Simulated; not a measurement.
**CdP2 (Pna2_1): V_P (site 1), q = 0**

Wanted: the geometry of V_P (site 1) at charge 0 in CdP2 (Pna2_1), and the states that it brings. We take a cell of 72 host atoms with 1 P taken out.

Main program and level: unnamed code; plane-wave PAW DFT, PBEsol, HSE06 and PBE0 form with 0.099 exact exchange; relaxation and single points of a defect supercell.

Most raw output is cut from this account.

In doubt: a hybrid run on one k-point (steps 4, 5), which bears on gaps, levels and energies.

## Step 1: Starting point

The cell holds 71 atoms: 24 Cd and 47 P. Cell: a = 11.331 Å, b = 11.331 Å, c = 15.621 Å, α = 90.0°, β = 90.0°, γ = 122.6°. It derives from CdP2 (space group Pna2_1). Nearest the centre at fractional (0.641, 0.635, 0.533): P41 at 2.17 Å, P43 at 2.21 Å, Cd29 at 2.59 Å, Cd32 at 2.62 Å, P39 at 3.57 Å, P63 at 3.57 Å, Cd31 at 3.78 Å, Cd52 at 3.85 Å.

As a file:

```xyz
71
Lattice="9.9400 5.4399 0.0000 -9.9400 5.4399 0.0000 0.0000 0.0000 15.6209" Properties=species:S:1:pos:R:3 pbc="T T T"
Cd    3.4602    2.1796    1.2883
Cd    3.4602    7.6195    1.2883
Cd   -3.4602    3.2603    3.8918
Cd   -3.4602    8.7002    3.8918
Cd   -1.5098    5.9803    1.2883
Cd    8.4302    5.9803    1.2883
Cd   -8.4302    4.8996    3.8918
Cd    1.5098    4.8996    3.8918
P    -4.9099    6.6624    3.1137
P     5.0301    6.6624    3.1137
P    -5.0301    4.2174    0.5102
P     4.9099    4.2174    0.5102
P     0.0601    1.4974    3.1137
P     0.0601    6.9374    3.1137
P    -0.0601    3.9425    0.5102
P    -0.0601    9.3824    0.5102
P     1.1877    3.0451    2.0926
P     1.1877    8.4850    2.0926
P    -1.1877    2.3948    4.6961
P    -1.1877    7.8347    4.6961
P    -3.7823    5.1148    2.0926
P     6.1577    5.1148    2.0926
P    -6.1577    5.7651    4.6961
P     3.7823    5.7651    4.6961
Cd    3.4602    2.1796    6.4953
Cd    3.4602    7.6195    6.4953
Cd   -3.4602    3.2603    9.0987
Cd   -3.4602    8.7002    9.0987
Cd   -1.5098    5.9803    6.4953
Cd    8.4302    5.9803    6.4953
Cd   -8.4302    4.8996    9.0987
Cd    1.5098    4.8996    9.0987
P    -4.9099    6.6624    8.3206
P     5.0301    6.6624    8.3206
P    -5.0301    4.2174    5.7172
P     4.9099    4.2174    5.7172
P     0.0601    1.4974    8.3206
P    -0.0601    3.9425    5.7172
P    -0.0601    9.3824    5.7172
P     1.1877    3.0451    7.2996
P     1.1877    8.4850    7.2996
P    -1.1877    2.3948    9.9030
P    -1.1877    7.8347    9.9030
P    -3.7823    5.1148    7.2996
P     6.1577    5.1148    7.2996
P    -6.1577    5.7651    9.9030
P     3.7823    5.7651    9.9030
Cd    3.4602    2.1796   11.7022
Cd    3.4602    7.6195   11.7022
Cd   -3.4602    3.2603   14.3058
Cd   -3.4602    8.7002   14.3058
Cd   -1.5098    5.9803   11.7022
Cd    8.4302    5.9803   11.7022
Cd   -8.4302    4.8996   14.3058
Cd    1.5098    4.8996   14.3058
P    -4.9099    6.6624   13.5277
P     5.0301    6.6624   13.5277
P    -5.0301    4.2174   10.9241
P     4.9099    4.2174   10.9241
P     0.0601    1.4974   13.5277
P     0.0601    6.9374   13.5277
P    -0.0601    3.9425   10.9241
P    -0.0601    9.3824   10.9241
P     1.1877    3.0451   12.5065
P     1.1877    8.4850   12.5065
P    -1.1877    2.3948   15.1101
P    -1.1877    7.8347   15.1101
P    -3.7823    5.1148   12.5065
P     6.1577    5.1148   12.5065
P    -6.1577    5.7651   15.1101
P     3.7823    5.7651   15.1101
```

The host's dielectric constants go in as inputs: (9.63, 10.09, 10.46) for the electrons alone, (11.73, 12.50, 11.74) with the ions, computed on the host (DFPT, PBEsol).

The cell's shortest repeat is 10.9 Å.

The total moment is held at 1 μB.

## Step 2: Relaxation, PBEsol

Each atom starts 0.08 Å or so off its site in a random direction. Forces are taken at the zone centre alone. The electron count is odd, so at least one spin is unpaired; this run locks the moment at 1 μB.

The input, q0_M1.relax/input.yaml:

```yaml
crystal:
  lattice:
    - [9.94001321, 5.43991684, 0.0]
    - [-9.94001321, 5.43991684, 0.0]
    - [0.0, 0.0, 5.20695796]
  atoms:
    - { symbol: Cd, position: [0.374388, 0.026283, 0.247422] }
    - { symbol: Cd, position: [0.874388, 0.526283, 0.247422] }
    - { symbol: Cd, position: [0.125612, 0.473717, 0.747422] }
    - { symbol: Cd, position: [0.625612, 0.973717, 0.747422] }
    - { symbol: Cd, position: [0.473717, 0.625612, 0.247422] }
    - { symbol: Cd, position: [0.973717, 0.125612, 0.247422] }
    - { symbol: Cd, position: [0.026283, 0.874388, 0.747422] }
    - { symbol: Cd, position: [0.526283, 0.374388, 0.747422] }
    - { symbol: P, position: [0.365394, 0.859339, 0.597986] }
    - { symbol: P, position: [0.865394, 0.359339, 0.597986] }
    - { symbol: P, position: [0.134606, 0.640661, 0.097986] }
    - { symbol: P, position: [0.634606, 0.140661, 0.097986] }
    - { symbol: P, position: [0.140661, 0.134606, 0.597986] }
    - { symbol: P, position: [0.640661, 0.634606, 0.597986] }
    - { symbol: P, position: [0.359339, 0.365394, 0.097986] }
    - { symbol: P, position: [0.859339, 0.865394, 0.097986] }
    - { symbol: P, position: [0.339632, 0.220135, 0.401893] }
    - { symbol: P, position: [0.839632, 0.720135, 0.401893] }
    - { symbol: P, position: [0.160368, 0.279865, 0.901893] }
    - { symbol: P, position: [0.660368, 0.779865, 0.901893] }
    - { symbol: P, position: [0.279865, 0.660368, 0.401893] }
    - { symbol: P, position: [0.779865, 0.160368, 0.401893] }
    - { symbol: P, position: [0.220135, 0.839632, 0.901893] }
    - { symbol: P, position: [0.720135, 0.339632, 0.901893] }
  supercell: [1, 1, 3]
  defects: [{ vacancy: 37 }]
basis:
  ecutwfc: 420
  xc_grid: 2
hamiltonian:
  xc: pbesol
kpoints:
  mp_grid: { grid: [1, 1, 1] }
magnetization:
  spin_polarized: true
  initial_magnetization: 1
  spin_locking: { lock_magnetization: hard }
scf:
  occupations: { method: fixed }
  max_iter: 100
output:
  forces: true
  charged_corrections:
    epsilon: [9.63, 10.09, 10.46]
    static_epsilon: [11.73, 12.5, 11.74]
    defect_position: [0.640488, 0.634018, 0.532707]
relax:
  f_tol: 0.02
  max_steps: 60
  random_displacement: { amplitude: 0.08, seed: 7461 }
checkpoint:
  write: "../q0_M1.relax.run"
  compress: false
  write_wavefunctions: true
  write_every: 100000
```

Started as:

```
$ dft run input.yaml --threads 32 --pin off --max-ram 131891MiB --backend cuda --events-out ev --progress --plain --runs-dir out
```

It took 6.6 s on 1 × NVIDIA GB200 with 32 threads of Arm Neoverse V2, shared host; peak memory 2.1 GiB.

Step by step:

```csv
step,energy less that of the first step (eV),largest force component (eV/Å)
1,0.0000,1.5877
2,-2.3223,0.6065
3,-2.6083,0.1091
4,-2.6122,0.1142
5,-2.6332,0.0273
6,-2.6342,0.0170
7,-2.6349,0.0110
8,-2.6353,0.0110
9,-2.6356,0.0085
```

The atoms that moved most (Å, from the sites as typed, ahead of the random displacement, the mean shift of all atoms taken out):

```csv
atom,dx,dy,dz,length
Cd32,0.161,-0.309,0.115,0.367
P41,-0.191,-0.289,-0.001,0.346
Cd31,-0.030,-0.211,-0.136,0.253
Cd29,0.077,0.113,-0.033,0.141
Cd26,-0.105,0.038,0.020,0.114
P44,0.073,0.034,0.041,0.090
P20,-0.013,0.078,-0.035,0.087
Cd28,0.065,0.035,0.035,0.082
```

The largest force component ends at 0.0085 eV/Å, within the tolerance of 0.02 eV/Å. The energy fell by 2.64 eV, counted from the randomly displaced start.

The atoms nearest to the centre after the run:

```csv
atom,distance (Å)
P41,1.873
P43,2.157
Cd29,2.531
Cd32,2.980
Cd31,3.551
P63,3.557
P39,3.561
Cd26,3.823
Cd52,3.834
```

## Step 3: Single point

The energy is taken again at one point at (¼, ¼, ¼), on the same structure. This run also reports how far each state near the gap is spread, and the spin density at the nuclei.

The sampling is now one point at (¼, ¼, ¼).

The input, q0_M1.semi/input.yaml:

```yaml
crystal:
  checkpoint: "../q0_M1.relax.run"
  host: checkpoint
basis:
  ecutwfc: 420
  xc_grid: 2
hamiltonian:
  xc: pbesol
kpoints:
  mp_grid: { grid: [1, 1, 1], shift: [0.25, 0.25, 0.25] }
magnetization:
  spin_polarized: true
  initial_magnetization: 1
  spin_locking: { lock_magnetization: hard }
scf:
  occupations: { method: fixed }
  max_iter: 100
output:
  forces: true
  charged_corrections:
    epsilon: [9.63, 10.09, 10.46]
    static_epsilon: [11.73, 12.5, 11.74]
    defect_position: [0.640488, 0.634018, 0.532707]
  eigenvalues: true
  eigenstates: { localisation: true }
  efg: {}
checkpoint:
  read: "../q0_M1.relax.run"
  write: "../q0_M1.semi.run"
  compress: false
  write_wavefunctions: false
  write_every: 100000
```

Elapsed: 4.9 s, on 1 × NVIDIA GB200 with 32 threads; peak memory 2.1 GiB.

Under PBEsol at one point at (¼, ¼, ¼) the largest force component on this structure is 0.17 eV/Å, so it isn't at rest in these settings.

From eigenstates.tsv, first k-point; energies on the run's zero. The participation number counts the atoms that a state is spread over, of 71; bands count from 0.

```csv
spin,band,energy (eV),occupation,participation,largest share on,share
down,351,6.563,1.00,49.0,P37,0.05
down,352,6.591,1.00,54.1,P71,0.04
down,353,6.639,1.00,48.5,P15,0.06
down,354,6.654,1.00,54.9,P58,0.05
down,355,6.741,1.00,45.1,P41,0.07
down,356,6.901,1.00,15.6,P41,0.17
down,357,7.542,0.00,8.4,P43,0.30
down,358,8.349,0.00,36.2,Cd29,0.11
down,359,8.459,0.00,52.5,Cd29,0.06
down,360,8.564,0.00,63.2,P20,0.03
down,361,8.689,0.00,60.2,P60,0.03
up,352,6.574,1.00,52.8,P33,0.04
up,353,6.630,1.00,50.2,P15,0.05
up,354,6.641,1.00,56.7,P58,0.04
up,355,6.719,1.00,49.3,P20,0.05
up,356,6.843,1.00,18.0,P41,0.15
up,357,7.255,1.00,10.6,P43,0.25
up,358,8.333,0.00,34.1,Cd29,0.12
up,359,8.451,0.00,53.0,Cd29,0.06
up,360,8.554,0.00,63.6,P20,0.03
up,361,8.682,0.00,60.1,P60,0.03
up,362,8.779,0.00,58.5,P24,0.04
```

Under PBEsol at one point at (¼, ¼, ¼), the highest filled state is spin up, spread over 11 of 71 atoms, and the lowest empty one, 0.29 eV above it, is spin down, spread over 8 of 71 atoms.

The largest moments in the atoms' spheres: P43 0.16, P41 0.06, P63 0.03, P68 0.01, Cd52 0.01, P59 0.01 μB.

Contact couplings A = (2/3) μ0 ge μB gN μN ρs / (2S h), for each element's most abundant magnetic isotope:

```csv
atom,isotope,distance from the centre (Å),contact spin density (e/Å³),A (MHz)
P43,31P,2.16,1.02,273.3
P41,31P,1.87,0.764,204.9
Cd26,111Cd,3.82,1.27,-178.5
Cd31,111Cd,3.55,0.723,-102.1
Cd53,111Cd,5.85,0.717,-101.1
Cd52,111Cd,3.83,0.627,-88.4
Cd7,111Cd,5.77,0.579,-81.7
Cd49,111Cd,4.83,0.272,-38.4
P59,31P,6.12,0.139,37.3
Cd2,111Cd,7.85,0.253,-35.7
```

## Step 4: Levels and charges at this geometry, HSE06

Exact exchange opens the gap and lessens the self-interaction that spreads bound carriers; this run is a single point, since a relaxation would cost many times more. This run also reports how far each state near the gap is spread, and the spin density at the nuclei.

The sampling is now the zone centre alone.

q0_M1.hyb/input.yaml, as its differences from q0_M1.semi/input.yaml of step 3:

```diff
@@ -7,5 +7,5 @@
 hamiltonian:
-  xc: pbesol
+  xc: hse06
 kpoints:
-  mp_grid: { grid: [1, 1, 1], shift: [0.25, 0.25, 0.25] }
+  mp_grid: { grid: [1, 1, 1] }
 magnetization:
@@ -28,3 +28,3 @@
   read: "../q0_M1.relax.run"
-  write: "../q0_M1.semi.run"
+  write: "../q0_M1.hyb.run"
   compress: false
```

It took 22 s on 1 × NVIDIA GB200 with 32 threads; peak memory 3.4 GiB; 2.9 min of CPU time.

Under HSE06 at the zone centre alone the largest force component on this structure is 0.28 eV/Å, so it isn't at rest in these settings.

Under HSE06 at the zone centre alone, the highest filled state is spin up, spread over 12 of 71 atoms, and the lowest empty one, 0.94 eV above it, is spin down, spread over 7 of 71 atoms.

The largest moments in the atoms' spheres: P43 0.20, P41 0.06, P63 0.04, Cd52 0.01, P33 0.01, Cd31 0.01 μB.

Isotropic hyperfine couplings from the contact spin densities (Fermi contact term with core polarisation, no dipolar part), the largest:

```csv
atom,isotope,distance from the centre (Å),contact spin density (e/Å³),A (MHz)
P43,31P,2.16,1.17,314.7
P41,31P,1.87,0.784,210.5
Cd26,111Cd,3.82,0.742,-104.8
Cd49,111Cd,4.83,0.680,-95.9
Cd52,111Cd,3.83,0.624,-88.1
```

## Step 5: Single point, PBE0 form with 0.099 exact exchange

Exact exchange opens the gap and lessens the self-interaction that spreads bound carriers; this run is a single point, since a relaxation would cost many times more.

q0_M1.hyb2/input.yaml, as its differences from q0_M1.hyb/input.yaml of step 4:

```diff
@@ -7,3 +7,3 @@
 hamiltonian:
-  xc: hse06
+  xc: { preset: pbe0, exx: 0.099 }
 kpoints:
@@ -24,7 +24,5 @@
   eigenvalues: true
-  eigenstates: { localisation: true }
-  efg: {}
 checkpoint:
   read: "../q0_M1.relax.run"
-  write: "../q0_M1.hyb.run"
+  write: "../q0_M1.hyb2.run"
   compress: false
```

Run time: 14 s. Hardware: 1 × NVIDIA GB200 with 32 threads; peak memory 2.7 GiB.

Under PBE0 form with 0.099 exact exchange at the zone centre alone the largest force component on this structure is 0.16 eV/Å, so it isn't at rest in these settings. Filled and empty levels lie 0.81 eV apart, against 0.27 eV under PBEsol at the same k-points.

The largest moments in the atoms' spheres: P43 0.18, P41 0.06, P63 0.04, Cd52 0.01, P33 0.01, Cd31 0.01 μB.

## Step 6: What came out

| Property | Result |
| --- | --- |
| charge | 0 |
| total moment | 1.00 μB, locked in the input |
| energy gained in the first finished relaxation of this state as set up | 2.64 eV, from the randomly displaced start |
| largest displacement from the ideal sites (PBEsol) | 0.37 Å |
| atoms nearest to the centre (PBEsol) | P 1.87, P 2.16, Cd 2.53, Cd 2.98, Cd 3.55, P 3.56, P 3.56 Å |
| highest filled state at the first k-point (PBEsol, one point at (¼, ¼, ¼)) | spin up, spread over 11 of 71 atoms |
| lowest empty state at the first k-point (PBEsol, one point at (¼, ¼, ¼)) | 0.29 eV above it, spin down, spread over 8 of 71 atoms |
| largest moment in an atom's sphere (PBEsol, one point at (¼, ¼, ¼)) | 0.16 μB on P43, 2.2 Å from the centre |
| highest filled state at the first k-point (HSE06, zone centre alone) | spin up, spread over 12 of 71 atoms |
| lowest empty state at the first k-point (HSE06, zone centre alone) | 0.94 eV above it, spin down, spread over 7 of 71 atoms |
| largest moment in an atom's sphere (HSE06, zone centre alone) | 0.20 μB on P43, 2.2 Å from the centre |
| largest moment in an atom's sphere (PBE0 form with 0.099 exact exchange, zone centre alone) | 0.18 μB on P43, 2.2 Å from the centre |

What this shows: At charge 0 the cell relaxes by 2.64 eV from its start (a figure that depends in part on that start) in its first finished relaxation; after the last one (PBEsol) atoms stand up to 0.37 Å from the ideal sites; at the first k-point (PBEsol, one point at (¼, ¼, ¼)) the highest filled state is spread over 11 of 71 atoms and the lowest empty one lies 0.29 eV above it. The energy fell by 2.636 eV from the randomly displaced start; against the sites as typed, Cd32 ends farthest off, by 0.37 Å, once the mean shift is taken out. Under PBEsol at one point at (¼, ¼, ¼) the largest force component on this structure is 0.17 eV/Å, so it isn't at rest in these settings. Under HSE06 at the zone centre alone the largest force component on this structure is 0.28 eV/Å, so it isn't at rest in these settings. What this leaves open (PBEsol results): one k-point off the zone centre stands for the whole zone; PBEsol makes the gap too small and tends to spread out bound carriers; spin–orbit coupling, which can matter with heavy atoms, is left out; force components of up to 0.17 eV/Å remain in a run at the final settings.

[Logs are printed without paths, hosts, clocks, repeated set-up lines and the standing remarks that a program may print on its own settings, such as how far it seeks lower states.]

[Hosts, paths, dates, database ids (printed as entryN), source tags and the programs' standing remarks are cut or masked in the printed files.]

[A defect's name tells the site on which it was built; relaxed atoms can leave that site.]

[For some hosts the program warned that the k-mesh of the response run may be too coarse for force constants and the static dielectric constant; such warnings are not shown here.]
